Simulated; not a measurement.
## Mg_i (4-fold void) (+2) in a 96-atom cell of MgH2 (P4_2/mnm)

One charge state (+2) of a self-interstitial in MgH2 (P4_2/mnm), run in a cell of 96 host atoms with 1 Mg put in.

Main program and level: unnamed code; plane-wave PAW DFT, PBE; relaxation and single points of a defect supercell at fixed charge in a uniform background.

## 1. Set-up

The cell holds 97 atoms: 33 Mg and 64 H. Its edges and angles: a = 10.858 Å, b = 10.858 Å, c = 12.774 Å, α = 54.0°, β = 54.0°, γ = 72.1°. It derives from MgH2 (space group P4_2/mnm). Nearest the centre at fractional (0.438, 0.688, 0.562): Mg97 at 0.00 Å, H44 at 1.80 Å, H93 at 1.80 Å, H42 at 1.80 Å, H83 at 1.80 Å, Mg85 at 2.38 Å, Mg40 at 2.38 Å, Mg26 at 2.38 Å. The cell carries charge +2.

Screening for the image-charge correction: ε∞ = (3.95, 3.95, 4.00), ε0 = (11.34, 11.34, 8.61), computed on the host (DFPT, PBE).

The cell's shortest repeat is 10.9 Å.

## 2. Relaxing the atoms, PBE

Random displacements of about 0.05 Å break the site symmetry at the start, so that the relaxation can reach a distorted minimum if there is one. Forces are taken at the zone centre alone. The cell holds 2 electrons fewer than the neutral one, with a uniform background that keeps it neutral on the whole.

The input, qp2.relax/input.yaml:

```yaml
crystal:
  lattice:
    - [0.0, 9.03249264, 6.02609445]
    - [9.03249264, 0.0, 6.02609445]
    - [9.03249264, 9.03249264, 0.0]
  atoms:
    - { symbol: Mg, position: [0.125, 0.125, 0.125] }
    - { symbol: Mg, position: [0.375, 0.375, 0.375] }
[... 4 atom lines left out ...]
    - { symbol: H, position: [0.22282828, 0.02717172, 0.375] }
[... 6 atom lines left out ...]
    - { symbol: Mg, position: [0.375, 0.375, 0.875] }
[... 1 atom line left out ...]
    - { symbol: Mg, position: [0.25, 0.25, 0.75] }
[... 3 atom lines left out ...]
    - { symbol: H, position: [0.47282828, 0.27717172, 0.625] }
    - { symbol: H, position: [0.0, 0.0, 0.65217172] }
    - { symbol: H, position: [0.25, 0.25, 0.90217172] }
[... 1 atom line left out ...]
    - { symbol: H, position: [0.27717172, 0.47282828, 0.625] }
[... 1 atom line left out ...]
    - { symbol: Mg, position: [0.375, 0.875, 0.375] }
    - { symbol: Mg, position: [0.0, 0.5, 0.0] }
[... 4 atom lines left out ...]
    - { symbol: H, position: [0.47282828, 0.77717172, 0.125] }
[... 1 atom line left out ...]
    - { symbol: H, position: [0.25, 0.75, 0.40217172] }
[... 2 atom lines left out ...]
    - { symbol: Mg, position: [0.125, 0.625, 0.625] }
[... 2 atom lines left out ...]
    - { symbol: Mg, position: [0.25, 0.75, 0.75] }
    - { symbol: H, position: [0.0, 0.5, 0.84782828] }
    - { symbol: H, position: [0.25, 0.75, 0.59782828] }
    - { symbol: H, position: [0.22282828, 0.52717172, 0.875] }
    - { symbol: H, position: [0.47282828, 0.77717172, 0.625] }
[... 1 atom line left out ...]
    - { symbol: H, position: [0.25, 0.75, 0.90217172] }
    - { symbol: H, position: [0.02717172, 0.72282828, 0.875] }
    - { symbol: H, position: [0.27717172, 0.97282828, 0.625] }
    - { symbol: Mg, position: [0.625, 0.125, 0.125] }
[... 3 atom lines left out ...]
    - { symbol: H, position: [0.5, 0.0, 0.34782828] }
[... 1 atom line left out ...]
    - { symbol: H, position: [0.72282828, 0.02717172, 0.375] }
[... 1 atom line left out ...]
    - { symbol: H, position: [0.5, 0.0, 0.15217172] }
[... 5 atom lines left out ...]
    - { symbol: Mg, position: [0.5, 0.0, 0.5] }
[... 2 atom lines left out ...]
    - { symbol: H, position: [0.75, 0.25, 0.59782828] }
[... 2 atom lines left out ...]
    - { symbol: H, position: [0.5, 0.0, 0.65217172] }
[... 1 atom line left out ...]
    - { symbol: H, position: [0.52717172, 0.22282828, 0.875] }
    - { symbol: H, position: [0.77717172, 0.47282828, 0.625] }
[... 1 atom line left out ...]
    - { symbol: Mg, position: [0.875, 0.875, 0.375] }
[... 1 atom line left out ...]
    - { symbol: Mg, position: [0.75, 0.75, 0.25] }
    - { symbol: H, position: [0.5, 0.5, 0.34782828] }
    - { symbol: H, position: [0.75, 0.75, 0.09782828] }
    - { symbol: H, position: [0.72282828, 0.52717172, 0.375] }
[... 2 atom lines left out ...]
    - { symbol: H, position: [0.75, 0.75, 0.40217172] }
    - { symbol: H, position: [0.52717172, 0.72282828, 0.375] }
    - { symbol: H, position: [0.77717172, 0.97282828, 0.125] }
    - { symbol: Mg, position: [0.625, 0.625, 0.625] }
[... 1 atom line left out ...]
    - { symbol: Mg, position: [0.5, 0.5, 0.5] }
[... 1 atom line left out ...]
    - { symbol: H, position: [0.5, 0.5, 0.84782828] }
    - { symbol: H, position: [0.75, 0.75, 0.59782828] }
[... 1 atom line left out ...]
    - { symbol: H, position: [0.97282828, 0.77717172, 0.625] }
    - { symbol: H, position: [0.5, 0.5, 0.65217172] }
[... 1 atom line left out ...]
    - { symbol: H, position: [0.52717172, 0.72282828, 0.875] }
[... 1 atom line left out ...]
    - { symbol: Mg, position: [0.4375, 0.6875, 0.5625] }
  host:
    repeats: [2, 2, 2]
    atoms:
      - { symbol: Mg, position: [0.25, 0.25, 0.25] }
      - { symbol: Mg, position: [0.75, 0.75, 0.75] }
      # ... 10 more atoms of the perfect host
total_charge: 2
basis:
  ecutwfc: 420
  xc_grid: 2
hamiltonian:
  xc: pbe
kpoints:
  mp_grid: { grid: [1, 1, 1] }
scf:
  occupations: { method: fixed }
  max_iter: 60
output:
  forces: true
  charged_corrections:
    epsilon: [3.95, 3.95, 4.0]
    static_epsilon: [11.34, 11.34, 8.61]
    defect_position: [0.4375, 0.6875, 0.5625]
relax:
  f_tol: 0.02
  max_steps: 80
  random_displacement: { amplitude: 0.05, seed: 231 }
checkpoint:
  write: "../qp2.relax.run"
  compress: false
  write_wavefunctions: true
  write_every: 100000
```

Launch:

```sh
$ dft run input.yaml --threads 4 --pin off --max-ram 6594MiB --backend cpu --events-out ev --progress --plain --runs-dir out
```

Numbers of over 12 decimals in the logs are rounded to 6 here.

The log of the run:

```text
[... repeated set-up lines and file paths are left out, and long positions are rounded to six places ...]
Engine: dft, aarch64-unknown-linux-gnu
Pseudopotentials: kind: paw
Pseudopotential: Mg, paw, valence charge 10, recommended cutoff 420 eV (normal), Mg.paw
Pseudopotential: H, paw, valence charge 1, recommended cutoff 420 eV (normal), H.paw
Functional definition: PBE
  parameter kappa = 0.804
  parameter beta = 0.066725
  exchange = pbe_x(kappa = kappa, mu = beta*pi^2/3)
  correlation = pbe_c(beta = beta)
Crystal: 97 atoms, lattice volume = 983.289 Å³
Basis set: ecut = 420 eV, 19225 PW (Γ), exchange–correlation on 150×150×180 points (8 copies of the dense FFT grid, shifted against one another)
Bands: 293, of which v1, the nominal top of the filled ones, is band 196 counted from 1 (195 counted from 0)
Symmetry: 1 space group operations
k-points: 1
Non-local potential: Mg, projectors of the file, l = 0: 3, l = 1: 2, l = 2: 1
Non-local potential: H, projectors of the file, l = 0: 2, l = 1: 1
PAW form: soft (Blöchl's): semilocal exchange-correlation on the pseudo side does not see the compensation charge
PAW one-centre angular grid: Mg, 110 points (default); XC on 64 Gauss nodes
PAW one-centre angular grid: H, 110 points (default); XC on 64 Gauss nodes
Initial density: superposition of atomic densities (neutral atoms scaled as one to the charged cell's electrons: chi_scale 0, normalization atom), corrected by the library's trained network
Initial wavefunctions: pseudopotential atomic-orbital guess
Functional: x = pbe(κ = 0.804, μ = 0.219515), c = pbe(β = 0.066725)
SCF iter   1: F=—  HF=-64522.875373 eV  |F-HF|=—  |Δ(HF+E_count)|=         —  Δρ=1.20e-2  dr2=1.23e0  ethr=1.77e-3  ⟨swp⟩=6.0  Hψ=824  notcnv=0  defer=94
preconditioner: auto → Resta (q_TF=auto, 2.341 Å⁻¹)  ε∞=2.5  [insulator: Δε(μ)=3.221 eV  Ē_g=10.899 eV  n_scr=208 (ndim 8)  ℏωp=13.4 eV  f_vac=0.000  ε∞_Penn≈2.5]
SCF iter   2: F=—  HF=-64522.396883 eV  |F-HF|=—  |Δ(HF+E_count)|=   4.78e-1  Δρ=5.27e-3  dr2=2.75e-1  ethr=3.15e-4  ⟨swp⟩=3.0  Hψ=465  notcnv=0  defer=95
SCF iter   3: F=—  HF=-64522.285036 eV  |F-HF|=—  |Δ(HF+E_count)|=   1.12e-1  Δρ=9.42e-4  dr2=1.08e-2  ethr=7.01e-5  ⟨swp⟩=5.0  Hψ=401  notcnv=0  defer=95
SCF iter   4: F=—  HF=-64522.283333 eV  |F-HF|=—  |Δ(HF+E_count)|=   1.70e-3  Δρ=1.69e-4  dr2=2.55e-4  ethr=2.75e-6  ⟨swp⟩=4.0  Hψ=400  notcnv=0  defer=95
SCF iter   5: F=—  HF=-64522.283740 eV  |F-HF|=—  |Δ(HF+E_count)|=   4.08e-4  Δρ=4.05e-5  dr2=1.38e-5  ethr=6.51e-8  ⟨swp⟩=2.0  Hψ=479  notcnv=0  defer=95
SCF iter   6: F=-64522.283750 eV  HF=-64522.283749 eV  |F-HF|=8.07e-7  |Δ(HF+E_count)|=   8.44e-6  Δρ=8.46e-6  dr2=6.86e-7  ethr=2.55e-9  ⟨swp⟩=4.0  Hψ=848  notcnv=0
SCF 1 converged in 6 iterations: F = -64522.283750 eV  dr2 = 6.86e-7
  greatest PAW one-centre occupation: 1.000 electrons in one spin orbital (limit 2), on the Mg atom at site 96 (counted from 0), in its partial waves of l = 0
relax step   1: F+E_penalty+E_count = -64522.28374971 eV  Δ(F+E_penalty+E_count) = +0.000e0 eV  max|allowed force component| = 4.140e0 eV/Å  Δτ_max = 0.0000 Å  (6 SCF iters, dr2 threshold 1.00e-5 eV, accepted)
[... the SCF cycles and remarks between the steps are left out from here to the last step ...]
relax step   2: F+E_penalty+E_count = -64525.53206593 eV  Δ(F+E_penalty+E_count) = -3.248e0 eV  max|allowed force component| = 1.726e0 eV/Å  Δτ_max = 0.1945 Å  (5 SCF iters, dr2 threshold 1.00e-4 eV, accepted)
relax step   3: F+E_penalty+E_count = -64526.58836001 eV  Δ(F+E_penalty+E_count) = -1.056e0 eV  max|allowed force component| = 5.195e-1 eV/Å  Δτ_max = 0.2000 Å  (5 SCF iters, dr2 threshold 1.00e-4 eV, accepted)
relax step   4: F+E_penalty+E_count = -64526.76076324 eV  Δ(F+E_penalty+E_count) = -1.724e-1 eV  max|allowed force component| = 2.798e-1 eV/Å  Δτ_max = 0.2000 Å  (5 SCF iters, dr2 threshold 2.44e-5 eV, accepted)
relax step   5: F+E_penalty+E_count = -64526.83580017 eV  Δ(F+E_penalty+E_count) = -7.504e-2 eV  max|allowed force component| = 1.994e-1 eV/Å  Δτ_max = 0.2000 Å  (5 SCF iters, dr2 threshold 7.09e-6 eV, accepted)
relax step   6: F+E_penalty+E_count = -64526.89781938 eV  Δ(F+E_penalty+E_count) = -6.202e-2 eV  max|allowed force component| = 5.745e-2 eV/Å  Δτ_max = 0.2000 Å  (5 SCF iters, dr2 threshold 1.15e-5 eV, accepted)
relax step   7: F+E_penalty+E_count = -64526.90651604 eV  Δ(F+E_penalty+E_count) = -8.697e-3 eV  max|allowed force component| = 9.207e-3 eV/Å  Δτ_max = 0.0814 Å  (5 SCF iters, accepted)
SCF iter   1: F=—  HF=-64526.906643 eV  |F-HF|=—  |Δ(HF+E_count)|=         —  Δρ=6.29e-4  dr2=2.65e-3  ethr=4.94e-6  ⟨swp⟩=5.0  Hψ=478  notcnv=0  defer=95
SCF iter   2: F=—  HF=-64526.906410 eV  |F-HF|=—  |Δ(HF+E_count)|=   2.33e-4  Δρ=3.41e-4  dr2=8.26e-4  ethr=6.75e-7  ⟨swp⟩=1.0  Hψ=301  notcnv=0  defer=94
SCF iter   3: F=—  HF=-64526.906315 eV  |F-HF|=—  |Δ(HF+E_count)|=   9.57e-5  Δρ=1.99e-5  dr2=3.14e-6  ethr=2.11e-7  ⟨swp⟩=2.0  Hψ=264  notcnv=0  defer=93
SCF iter   4: F=—  HF=-64526.906681 eV  |F-HF|=—  |Δ(HF+E_count)|=   3.66e-4  Δρ=4.51e-6  dr2=1.73e-7  ethr=8.01e-10  ⟨swp⟩=2.0  Hψ=394  notcnv=0  defer=93
SCF iter   5: F=-64526.906681 eV  HF=-64526.906681 eV  |F-HF|=8.44e-10  |Δ(HF+E_count)|=   1.76e-7  Δρ=7.37e-7  dr2=4.07e-9  ethr=2.55e-11  ⟨swp⟩=4.0  Hψ=752  notcnv=0
SCF 8 converged in 5 iterations: F = -64526.906681 eV  dr2 = 4.07e-9
relax step   8: F+E_penalty+E_count = -64526.90668090 eV  Δ(F+E_penalty+E_count) = -1.649e-4 eV  max|allowed force component| = 7.413e-3 eV/Å  Δτ_max = 0.0217 Å  (5 SCF iters, accepted)
NSCF: frozen V_eff on 1 k-points
the band table was solved once a step of the walk had ended and its energy, with any forces and stress, was formed, with the checks that follow a solve (1305 applications of the Hamiltonian). They found nothing against the state; [...]
SCF converged after 5 iterations
Free energy (F): -64526.906681 eV
Harris-Foulkes:  -64526.906681 eV  (|F-HF|=8.44e-10)
Internal energy: -64526.906681 eV  (E = F + TS)
E sigma→0 (E₀):  -64526.906681 eV
Fermi energy:    1.917400 eV
--- Per-component energies (eV) ---
  E_band       = -12333.610421
  E_kinetic    = 3391.113356
  E_local      = -56707.065114  (includes V_loc(G=0)·N_el)
  E_nonlocal   = 3229.602588
  E_hartree    = 20348.123733
  E_xc         = -1537.357560
  E_vxc        = -1984.031924  (∫ρ·V_xc dr)
  E_paw        = -9678.756976  (= ΣΔE_a)
  E_vpaw       = -959.394042  (= ΣTr[D̂ρ^β])
  E_aug_tail   = -0.082313  (compensation charges beyond the density's cutoff)
  E_ewald      = -23572.484394
  E_smearing   = -0.000000  (= −TS)
  E_closure    = -0.000000  (closes the sum)
  E_deformation_potential = 20.393300  (in the stress; not in F)
  Σ components = -64526.906681   (vs F -64526.906681, Δ=0.00e0)
--- Forces (eV/Å), atoms counted from 1 ---
  atom   1  Mg     0.00032531     0.00000948     0.00444012
  atom   2  Mg     0.00063847     0.00282249     0.00188726
  [... 23 atoms left out ...]
  atom  26  Mg     0.00123651     0.00186483    -0.00062859
  [... 13 atoms left out ...]
  atom  40  Mg    -0.00493576     0.00031293    -0.00130789
  [... 1 atom left out ...]
  atom  42  H      0.00543059    -0.00602111    -0.00037474
  atom  43  H      0.00690309    -0.00042373     0.00272626
  atom  44  H      0.00026172    -0.00178224    -0.00171617
  [... 38 atoms left out ...]
  atom  83  H      0.00009983     0.00103122    -0.00182271
  [... 1 atom left out ...]
  atom  85  Mg    -0.00100453    -0.00170635    -0.00093346
  [... 1 atom left out ...]
  atom  87  Mg     0.00482219    -0.00008171    -0.00072233
  [... 5 atoms left out ...]
  atom  93  H     -0.00627545     0.00589300    -0.00074839
  [... 3 atoms left out ...]
  atom  97  Mg    -0.00005564     0.00068009    -0.00015875
  max |Σ_I F_I| component: 1.53e-5 eV/Å
--- Charged-cell corrections in eV (Makov–Payne, q = +2.000 e, ε = [11.340, 11.340, 8.610]) ---
  F (periodic)     = -64526.906681  (uncorrected; the corrections below are reported, never added to it)
  E_corr1          = +0.808563  (monopole, q²α_M/2ε̄L, of the cell on which ε is isotropic)
  F Makov-Payne    = -64526.098118  (F + E_corr1; no measured alignment; for a localised charge, not one spread in a band: unchecked)
  no potential alignment in this run, which stands beside a crystal: run the host's input off dft write-host-input, and read the two finished runs by dft place-levels (neither reads a slab, a wire or a sheet, whose cell leaves a vacuum)
--- Band table (eV) ---
  k-point 0: bands = ["-71.9288", "-71.9279", "-71.7130", "-71.7128", [... 285 left out ...] "12.9450", "12.9499", "13.0438", "13.0542"]
--- Relaxed structure (8 steps of the walk, 8 accepted, 0 SCFs on fresh bases) ---
  F+E_penalty+E_count = -64526.90668090 eV   max|allowed force component| = 7.413e-3 eV/Å
  atoms:
    - { symbol: Mg, position: [0.122642, 0.126684, 0.126680] }
    - { symbol: Mg, position: [0.371702, 0.376092, 0.372454] }
    [... 23 atoms left out ...]
    - { symbol: Mg, position: [0.352946, 0.896442, 0.340283] }
    [... 13 atoms left out ...]
    - { symbol: Mg, position: [0.231721, 0.758257, 0.766951] }
    [... 1 atom left out ...]
    - { symbol: H, position: [0.278925, 0.755208, 0.580907] }
    - { symbol: H, position: [0.223812, 0.534465, 0.868724] }
    - { symbol: H, position: [0.471652, 0.777962, 0.641520] }
    [... 38 atoms left out ...]
    - { symbol: H, position: [0.528180, 0.721449, 0.358268] }
    [... 1 atom left out ...]
    - { symbol: Mg, position: [0.646654, 0.602744, 0.659721] }
    [... 1 atom left out ...]
    - { symbol: Mg, position: [0.508485, 0.481529, 0.492457] }
    [... 5 atoms left out ...]
    - { symbol: H, position: [0.505393, 0.528740, 0.634374] }
    [... 3 atoms left out ...]
    - { symbol: Mg, position: [0.499915, 0.749729, 0.499880] }
```

The job ended after 31 s (4 threads of Arm Neoverse V2, shared host; peak memory 1.2 GiB).

Relaxation path:

| step | energy less that of the first step (eV) | largest force component (eV/Å) |
| --- | --- | --- |
| 1 | 0.0000 | 4.1405 |
| 2 | -3.2483 | 1.7265 |
| 3 | -4.3046 | 0.5195 |
| 4 | -4.4770 | 0.2798 |
| 5 | -4.5520 | 0.1994 |
| 6 | -4.6141 | 0.0574 |
| 7 | -4.6228 | 0.0092 |
| 8 | -4.6229 | 0.0074 |

The atoms that moved most (Å, from the sites as typed, ahead of the random displacement, the mean shift of all atoms taken out):

| atom | dx | dy | dz | length |
| --- | --- | --- | --- | --- |
| Mg97 | 0.000 | 0.000 | 0.747 | 0.747 |
| Mg26 | -0.116 | -0.511 | -0.008 | 0.524 |
| Mg85 | 0.116 | 0.511 | -0.007 | 0.524 |
| H82 | 0.097 | -0.107 | -0.219 | 0.262 |
| H53 | -0.097 | 0.107 | -0.219 | 0.262 |
| H93 | 0.102 | -0.110 | 0.202 | 0.252 |
| H42 | -0.102 | 0.110 | 0.202 | 0.252 |
| Mg87 | -0.231 | 0.010 | -0.064 | 0.240 |

The largest force component ends at 0.0074 eV/Å, within the tolerance of 0.02 eV/Å. The energy fell by 4.62 eV, counted from the randomly displaced start.

Neighbours of Mg97 at the end:

| atom | distance (Å) |
| --- | --- |
| H83 | 1.845 |
| H44 | 1.845 |
| H42 | 1.974 |
| H93 | 1.974 |
| H82 | 1.975 |
| H53 | 1.975 |
| Mg26 | 2.771 |
| Mg85 | 2.772 |

[end of part 1 of 2]

[Logs are printed without paths, hosts, clocks, repeated set-up lines and the standing remarks that a program may print on its own settings, such as how far it seeks lower states.]

[Hosts, paths, dates, database ids (printed as entryN), source tags and the programs' standing remarks are cut or masked in the printed files.]

[A defect's name tells the site on which it was built; relaxed atoms can leave that site.]

[For some hosts the program warned that the k-mesh of the response run may be too coarse for force constants and the static dielectric constant; such warnings are not shown here.]
